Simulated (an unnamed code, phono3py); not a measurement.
# ZnS (F-43m): thermal conductivity with phono3py, part 3 of 5

Aim: with force constants in hand, see how mesh, solver, isotopes and boundaries change the conductivity of ZnS.

Measurements to reproduce:
- thermal conductivity 27 W/m/K near room temperature (given in “Combining the AFLOW GIBBS and Elastic Libraries to efficiently and robustly screen thermo-mechanical properties of solids”, 2017, arXiv:1611.05714)

The unnamed code and phono3py 4.10.0; DFT r2SCAN, scalar-relativistic, plane waves, PAW (the session's first sound run).

So far, κ at 300 K (W/m/K): step 3 (relaxation-time solution) 41.0; step 8 (q-mesh of the transport sums 11×11×11) 38.4; step 9 (q-mesh of the transport sums 13×13×13) 38.6; step 10 (q-mesh of the transport sums 23×23×23) 41.4; step 11 (q-mesh of the transport sums 29×29×29) 43.7.

The database entry behind the starting cell differs from other determinations of this structure, so it need not match the best structure at room temperature.

## Step 13: Boundary scattering, third order supercell 3×3×3, supercell 6×6×6

A boundary term v/L is added to each rate, a simple model of grains or a thin sample.

This step: DFT r2SCAN, scalar-relativistic, plane waves, PAW; phono3py on the unnamed code's force constants (phono3py 4.10.0).

The input, phono3py.yaml:

```yaml
phono3py:
  version: "4.10.0"
  frequency_unit_conversion_factor: 15.633302
  symmetry_tolerance: 1.00000e-05

physical_unit:
  atomic_mass: "AMU"
  length: "angstrom"

space_group:
  type: "F-43m"
  number: 216
  Hall_symbol: "F -4 2 3"

primitive_matrix:
- [  1.000000000000000,  0.000000000000000,  0.000000000000000 ]
- [  0.000000000000000,  1.000000000000000,  0.000000000000000 ]
- [  0.000000000000000,  0.000000000000000,  1.000000000000000 ]

supercell_matrix:
- [   3,   0,   0 ]
- [   0,   3,   0 ]
- [   0,   0,   3 ]

# [primitive_cell block left out]
unit_cell:
  lattice:
  - [     0.000000000000000,     2.694531470000000,     2.694531470000000 ] # a
  - [     2.694531470000000,     0.000000000000000,     2.694531470000000 ] # b
  - [     2.694531470000000,     2.694531470000000,     0.000000000000000 ] # c
  points:
  - symbol: Zn # 1
    coordinates: [  0.250000000000000,  0.250000000000000,  0.250000000000000 ]
    mass: 65.380000
    reduced_to: 1
  - symbol: S # 2
    coordinates: [  0.000000000000000,  0.000000000000000,  0.000000000000000 ]
    mass: 32.060000
    reduced_to: 2

# [supercell block left out]
phonon_supercell_matrix:
- [   6,   0,   0 ]
- [   0,   6,   0 ]
- [   0,   0,   6 ]

# [phonon_primitive_cell block left out]
# [phonon_supercell block left out]
nac:
  born_effective_charge:
  - # 1 (Zn)
    - [  1.986998737500051,  0.000000000000000,  0.000000000000000 ]
    - [  0.000000000000000,  1.986998737500050,  0.000000000000000 ]
    - [  0.000000000000000,  0.000000000000000,  1.986998737500051 ]
  - # 2 (S)
    - [ -1.986998737500051,  0.000000000000000,  0.000000000000000 ]
    - [  0.000000000000000, -1.986998737500050,  0.000000000000000 ]
    - [  0.000000000000000,  0.000000000000000, -1.986998737500051 ]
  dielectric_constant:
    - [  5.429903000085194,  0.000000000000000,  0.000000000000000 ]
    - [  0.000000000000000,  5.429903000085195,  0.000000000000000 ]
    - [  0.000000000000000,  0.000000000000000,  5.429903000085194 ]
  unit_conversion_factor: 14.399645
```

Command:

```
phono3py phono3py.yaml --mesh 19 19 19 --br --isotope --boundary-mfp 0.01 --ts 100 150 200 300 400 500 600 800
```

Output:

```text
[banner, memory and clock lines left out]
Rust backend (phonors) using rayon (8 threads).
Running in phono3py.load mode.
Spglib version 2.8.0
----------------------------- General settings -----------------------------
Run mode: conductivity-RTA
HDF5 data compression filter: gzip
Crystal structure was read from "phono3py.yaml".
Supercell (dim): [3 3 3]
Phonon supercell (dim-fc2): [6 6 6]
Primitive matrix:
  [1. 0. 0.]
  [0. 1. 0.]
  [0. 0. 1.]
Spacegroup: F-43m (216)
Use -v option to watch primitive cell, unit cell, and supercell structures.
NAC parameters were read from "phono3py.yaml".
fc3 was read from "fc3.hdf5".
fc2 was read from "fc2.hdf5".
----------------------------- Force constants ------------------------------
Max drift of fc3: -0.00090000 (xzy) -0.00090000 (xzy) -0.00090000 (xyz)
Max drift of fc2: 0.00040000 (zz) 0.00040000 (zz)
--------------------------- Calculation settings ---------------------------
Non-analytical term correction (NAC): True
NAC unit conversion factor:  14.39964
BZ integration: Tetrahedron-method
Temperature:  100.0  150.0  200.0  300.0  400.0 ... 800.0
Cutoff frequency: 0.01
Mesh sampling: [ 19 19 19 ]
Generating grid system ... [ 19 19 19 ]
fc3-r2q-transformation over three atoms: True
========================== Warning ==========================
 Phonon frequency of band index 1 at Gamma is calculated to be 0.031675.
 But this frequency is forced to be zero.
========================== Warning ==========================
 Phonon frequency of band index 2 at Gamma is calculated to be 0.031675.
 But this frequency is forced to be zero.
========================== Warning ==========================
 Phonon frequency of band index 3 at Gamma is calculated to be 0.031675.
 But this frequency is forced to be zero.
--------------------------- Phonon calculations ----------------------------
  PRB 50, 13035(R) (1994), PRB 55, 10355 (1997)
  G-cutoff distance: 1.22, Number of G-points: 307, Lambda: 0.30
Running harmonic phonon calculations...
-------------------- Lattice thermal conductivity (RTA) --------------------
Running heat capacity calculations...
Running velocity calculations...
Running isotope scattering calculations with tetrahedron method...
======================= Grid point 0 (1/220) =======================
q-point: ( 0.00  0.00  0.00)
Boundary mean free path (micrometer): 0.01000
Mass variance parameters: 5.98e-04 1.65e-04
Number of triplets: 220
Frequency     group velocity (x, y, z)     |gv|
   0.032   (   0.000    0.000   -0.000)    0.000
   0.032   (  -0.000    0.000   -0.000)    0.000
   0.032   (  -0.000    0.000   -0.000)    0.000
   8.192   (  -0.000    0.000   -0.000)    0.000
   8.192   (   0.000    0.000   -0.000)    0.000
   8.192   (   0.000    0.000    0.000)    0.000
======================= Grid point 1 (2/220) =======================
q-point: ( 0.05  0.00  0.00)
Boundary mean free path (micrometer): 0.01000
Mass variance parameters: 5.98e-04 1.65e-04
Number of triplets: 670
Frequency     group velocity (x, y, z)     |gv|
   0.424   ( -14.455   14.455   14.455)   25.037
   0.424   ( -14.455   14.455   14.455)   25.037
   1.035   ( -34.530   34.530   34.530)   59.808
   8.207   (  -1.025    1.025    1.025)    1.776
   8.207   (  -1.025    1.025    1.025)    1.776
  10.257   (   0.309   -0.309   -0.309)    0.534
[217 grid points left out]
======================= Grid point 1647 (220/220) =======================
q-point: (-0.26  0.47  0.21)
Boundary mean free path (micrometer): 0.01000
Mass variance parameters: 5.98e-04 1.65e-04
Number of triplets: 1810
Frequency     group velocity (x, y, z)     |gv|
   3.112   (   3.256    1.148    0.000)    3.453
   3.603   (  -0.721    1.853    0.000)    1.988
   5.752   (   1.500   -2.181   -0.000)    2.647
   9.094   (   0.574   -0.346   -0.000)    0.670
   9.370   (   1.838    0.333    0.000)    1.868
  10.079   (  -0.597    0.529    0.000)    0.798
=================== End of collection of collisions ===================
----------- Thermal conductivity (W/m-k) with tetrahedron method -----------
#  T(K)        xx         yy         zz         yz         xz         xy
  100.0       3.233      3.233      3.233      0.000     -0.000     -0.000
  150.0       3.277      3.277      3.277      0.000     -0.000     -0.000
  200.0       3.169      3.169      3.169      0.000     -0.000     -0.000
  300.0       2.924      2.924      2.924      0.000     -0.000     -0.000
  400.0       2.721      2.721      2.721      0.000     -0.000     -0.000
  500.0       2.558      2.558      2.558      0.000     -0.000     -0.000
  600.0       2.424      2.424      2.424      0.000     -0.000     -0.000
  800.0       2.214      2.214      2.214      0.000     -0.000     -0.000

Thermal conductivity related properties were written into
"kappa-m191919.hdf5".
Summary of calculation was written in "phono3py.yaml".
```

It took 30 s on 8 threads of Arm Neoverse V1, shared host; peak memory 0.1 GiB; 3.5 min of CPU time.

Numbers from this step:

* κ at 300 K: 2.924 W/m/K
* κ xx, yy, zz at 300 K: 2.924, 2.924, 2.924 W/m/K

W/m/K. Kappa, by row:

| T (K) | xx | yy | zz | yz | xz | xy |
| --- | --- | --- | --- | --- | --- | --- |
| 100 | 3.233 | 3.233 | 3.233 | 0 | 0 | 0 |
| 150 | 3.277 | 3.277 | 3.277 | 0 | 0 | 0 |
| 200 | 3.169 | 3.169 | 3.169 | 0 | 0 | 0 |
| 300 | 2.924 | 2.924 | 2.924 | 0 | 0 | 0 |
| 400 | 2.721 | 2.721 | 2.721 | 0 | 0 | 0 |
| 500 | 2.558 | 2.558 | 2.558 | 0 | 0 | 0 |
| 600 | 2.424 | 2.424 | 2.424 | 0 | 0 | 0 |
| 800 | 2.214 | 2.214 | 2.214 | 0 | 0 | 0 |

κ at 300 K goes from 41.0 in the base run to 2.92 W/(m K).

## Step 14: Boundary scattering, third order supercell 3×3×3, supercell 6×6×6 (run 2)

A boundary term v/L is added to each rate, a simple model of grains or a thin sample.

phono3py.yaml is that of step 13.

Command:

```
phono3py phono3py.yaml --mesh 19 19 19 --br --isotope --boundary-mfp 100 --ts 100 150 200 300 400 500 600 800
```

Output:

```text
[banner, memory and clock lines left out]
Rust backend (phonors) using rayon (8 threads).
Running in phono3py.load mode.
Spglib version 2.8.0
----------------------------- General settings -----------------------------
Run mode: conductivity-RTA
HDF5 data compression filter: gzip
Crystal structure was read from "phono3py.yaml".
Supercell (dim): [3 3 3]
Phonon supercell (dim-fc2): [6 6 6]
Primitive matrix:
  [1. 0. 0.]
  [0. 1. 0.]
  [0. 0. 1.]
Spacegroup: F-43m (216)
Use -v option to watch primitive cell, unit cell, and supercell structures.
[...]
----------- Thermal conductivity (W/m-k) with tetrahedron method -----------
#  T(K)        xx         yy         zz         yz         xz         xy
  100.0     148.756    148.756    148.756      0.000     -0.000     -0.000
  150.0      87.228     87.228     87.228      0.000     -0.000     -0.000
  200.0      62.349     62.349     62.349      0.000     -0.000     -0.000
[...]
600.0      20.996     20.996     20.996      0.000     -0.000     -0.000
  800.0      16.010     16.010     16.010      0.000     -0.000     -0.000

Thermal conductivity related properties were written into
"kappa-m191919.hdf5".
Summary of calculation was written in "phono3py.yaml".
```

The job ended after 39 s (8 threads; peak memory 0.1 GiB).

This step gave:

* κ at 300 K: 40.83 W/m/K
* κ xx, yy, zz at 300 K: 40.83, 40.83, 40.83 W/m/K

κ at 300 K goes from 41.0 in the base run to 40.8 W/(m K).

## Step 15: Direct solution of the linearised equation, third order supercell 3×3×3, supercell 6×6×6

Solving the linearised equation directly keeps the heat that normal processes pass on between modes; it is dearer, so the mesh may be smaller.

phono3py.yaml is that of step 14.

Command:

```
phono3py phono3py.yaml --mesh 19 19 19 --lbte --isotope --ts 100 300 600
```

Output:

```text
[banner, memory and clock lines left out]
Rust backend (phonors) using rayon (8 threads).
Running in phono3py.load mode.
Spglib version 2.8.0
----------------------------- General settings -----------------------------
Run mode: conductivity-LBTE
HDF5 data compression filter: gzip
Crystal structure was read from "phono3py.yaml".
Supercell (dim): [3 3 3]
Phonon supercell (dim-fc2): [6 6 6]
Primitive matrix:
  [1. 0. 0.]
  [0. 1. 0.]
  [0. 0. 1.]
Spacegroup: F-43m (216)
Use -v option to watch primitive cell, unit cell, and supercell structures.
NAC parameters were read from "phono3py.yaml".
fc3 was read from "fc3.hdf5".
fc2 was read from "fc2.hdf5".
----------------------------- Force constants ------------------------------
Max drift of fc3: -0.00090000 (xzy) -0.00090000 (xzy) -0.00090000 (xyz)
Max drift of fc2: 0.00040000 (zz) 0.00040000 (zz)
--------------------------- Calculation settings ---------------------------
Non-analytical term correction (NAC): True
NAC unit conversion factor:  14.39964
BZ integration: Tetrahedron-method
Temperatures: 100.0  300.0  600.0
Cutoff frequency: 0.01
Mesh sampling: [ 19 19 19 ]
Generating grid system ... [ 19 19 19 ]
fc3-r2q-transformation over three atoms: True
========================== Warning ==========================
 Phonon frequency of band index 1 at Gamma is calculated to be 0.031675.
 But this frequency is forced to be zero.
========================== Warning ==========================
 Phonon frequency of band index 2 at Gamma is calculated to be 0.031675.
 But this frequency is forced to be zero.
========================== Warning ==========================
 Phonon frequency of band index 3 at Gamma is calculated to be 0.031675.
 But this frequency is forced to be zero.
--------------------------- Phonon calculations ----------------------------
  PRB 50, 13035(R) (1994), PRB 55, 10355 (1997)
  G-cutoff distance: 1.22, Number of G-points: 307, Lambda: 0.30
Running harmonic phonon calculations...
------------------- Lattice thermal conductivity (LBTE) -------------------
Running heat capacity calculations...
Running velocity calculations...
Running isotope scattering calculations with tetrahedron method...
======================= Grid point 0 (1/220) =======================
q-point: ( 0.00  0.00  0.00)
Boundary mean free path (millimeter): 1000.000
Mass variance parameters: 5.98e-04 1.65e-04
Number of triplets: 220
Frequency     group velocity (x, y, z)     |gv|
   0.032   (   0.000    0.000   -0.000)    0.000
   0.032   (  -0.000    0.000   -0.000)    0.000
   0.032   (  -0.000    0.000   -0.000)    0.000
   8.192   (  -0.000    0.000   -0.000)    0.000
   8.192   (   0.000    0.000   -0.000)    0.000
   8.192   (   0.000    0.000    0.000)    0.000
======================= Grid point 1 (2/220) =======================
q-point: ( 0.05  0.00  0.00)
Boundary mean free path (millimeter): 1000.000
Mass variance parameters: 5.98e-04 1.65e-04
Number of triplets: 670
Frequency     group velocity (x, y, z)     |gv|
   0.424   ( -14.455   14.455   14.455)   25.037
   0.424   ( -14.455   14.455   14.455)   25.037
   1.035   ( -34.530   34.530   34.530)   59.808
   8.207   (  -1.025    1.025    1.025)    1.776
   8.207   (  -1.025    1.025    1.025)    1.776
  10.257   (   0.309   -0.309   -0.309)    0.534
[217 grid points left out]
======================= Grid point 1647 (220/220) =======================
q-point: (-0.26  0.47  0.21)
Boundary mean free path (millimeter): 1000.000
Mass variance parameters: 5.98e-04 1.65e-04
Number of triplets: 1810
Frequency     group velocity (x, y, z)     |gv|
   3.112   (   3.256    1.148    0.000)    3.453
   3.603   (  -0.721    1.853    0.000)    1.988
   5.752   (   1.500   -2.181   -0.000)    2.647
   9.094   (   0.574   -0.346   -0.000)    0.670
   9.370   (   1.838    0.333    0.000)    1.868
  10.079   (  -0.597    0.529    0.000)    0.798
=================== End of collection of collisions ===================
- Collision matrix shape (1, 3, 220, 6, 3, 220, 6, 3)
- Averaging collision matrix elements by phonon degeneracy [0.154s]
- Making collision matrix symmetric (Rust) [0.046s]
Diagonalize by scipy.linalg.lapack.dsyev sum=7.3e+01 d=-1.4e-14 [92.466s]
Pinv by ignoring 1026/3960 dims under abs(eig)<1.0e-08 (np.dot) [0.014s]
----------- Thermal conductivity (W/m-k) with tetrahedron method -----------
#  T(K)        xx         yy         zz         yz         xz         xy
  100.0     157.496    157.496    157.496      0.000     -0.000     -0.000
  (RTA)     154.026    154.026    154.026      0.000     -0.000     -0.000
Diagonalize by scipy.linalg.lapack.dsyev sum=1.7e+02 d=0.0e+00 [89.170s]
Pinv by ignoring 1026/3960 dims under abs(eig)<1.0e-08 (np.dot) [0.014s]
#  T(K)        xx         yy         zz         yz         xz         xy
  300.0      42.240     42.240     42.240      0.000     -0.000     -0.000
  (RTA)      41.046     41.046     41.046      0.000     -0.000     -0.000
Diagonalize by scipy.linalg.lapack.dsyev sum=3.2e+02 d=-1.1e-13 [87.542s]
Pinv by ignoring 1026/3960 dims under abs(eig)<1.0e-08 (np.dot) [0.014s]
#  T(K)        xx         yy         zz         yz         xz         xy
  600.0      21.726     21.726     21.726      0.000     -0.000     -0.000
  (RTA)      21.049     21.049     21.049      0.000     -0.000     -0.000
Thermal conductivity related properties were written into
"kappa-m191919.hdf5".
Eigenvalues of collision matrix were written into "coleigs-m191919.hdf5"
Summary of calculation was written in "phono3py.yaml".
```

Run time: 7.1 min. Hardware: 8 threads; peak memory 0.5 GiB; 8.1 min of CPU time.

Numbers from this step:

| Property | Result |
| --- | --- |
| κ at 300 K | 42.24 W/m/K |
| κ xx, yy, zz at 300 K | 42.24, 42.24, 42.24 W/m/K |

W/m/K. Kappa, by row:

| T (K) | xx | yy | zz | yz | xz | xy | RTA mean |
| --- | --- | --- | --- | --- | --- | --- | --- |
| 100 | 157.5 | 157.5 | 157.5 | 0 | 0 | 0 | 154 |
| 300 | 42.24 | 42.24 | 42.24 | 0 | 0 | 0 | 41.05 |
| 600 | 21.73 | 21.73 | 21.73 | 0 | 0 | 0 | 21.05 |

κ at 300 K goes from 41.0 in the base run to 42.2 W/(m K).

(Part 3 of 5 ends here.)

[Long decimals in the printed logs are rounded to 6 places.]

[Logs are printed without paths, hosts, clocks, repeated set-up lines and the standing remarks that a program may print on its own settings, such as how far it seeks lower states.]

[Hosts, paths, dates, database ids (printed as entryN), source tags and the programs' standing remarks are cut or masked in the printed files.]

[Where the starting crystal was built by hand or by swapping elements, it need not be the compound's stable phase.]

[A step with changed settings may run another functional than the one named; its input shows which.]

[Pressures of single members of a volume series are the stress at the run's cutoff; with an incomplete basis they can lie off −dE/dV of the same runs, and they are not shown converged.]
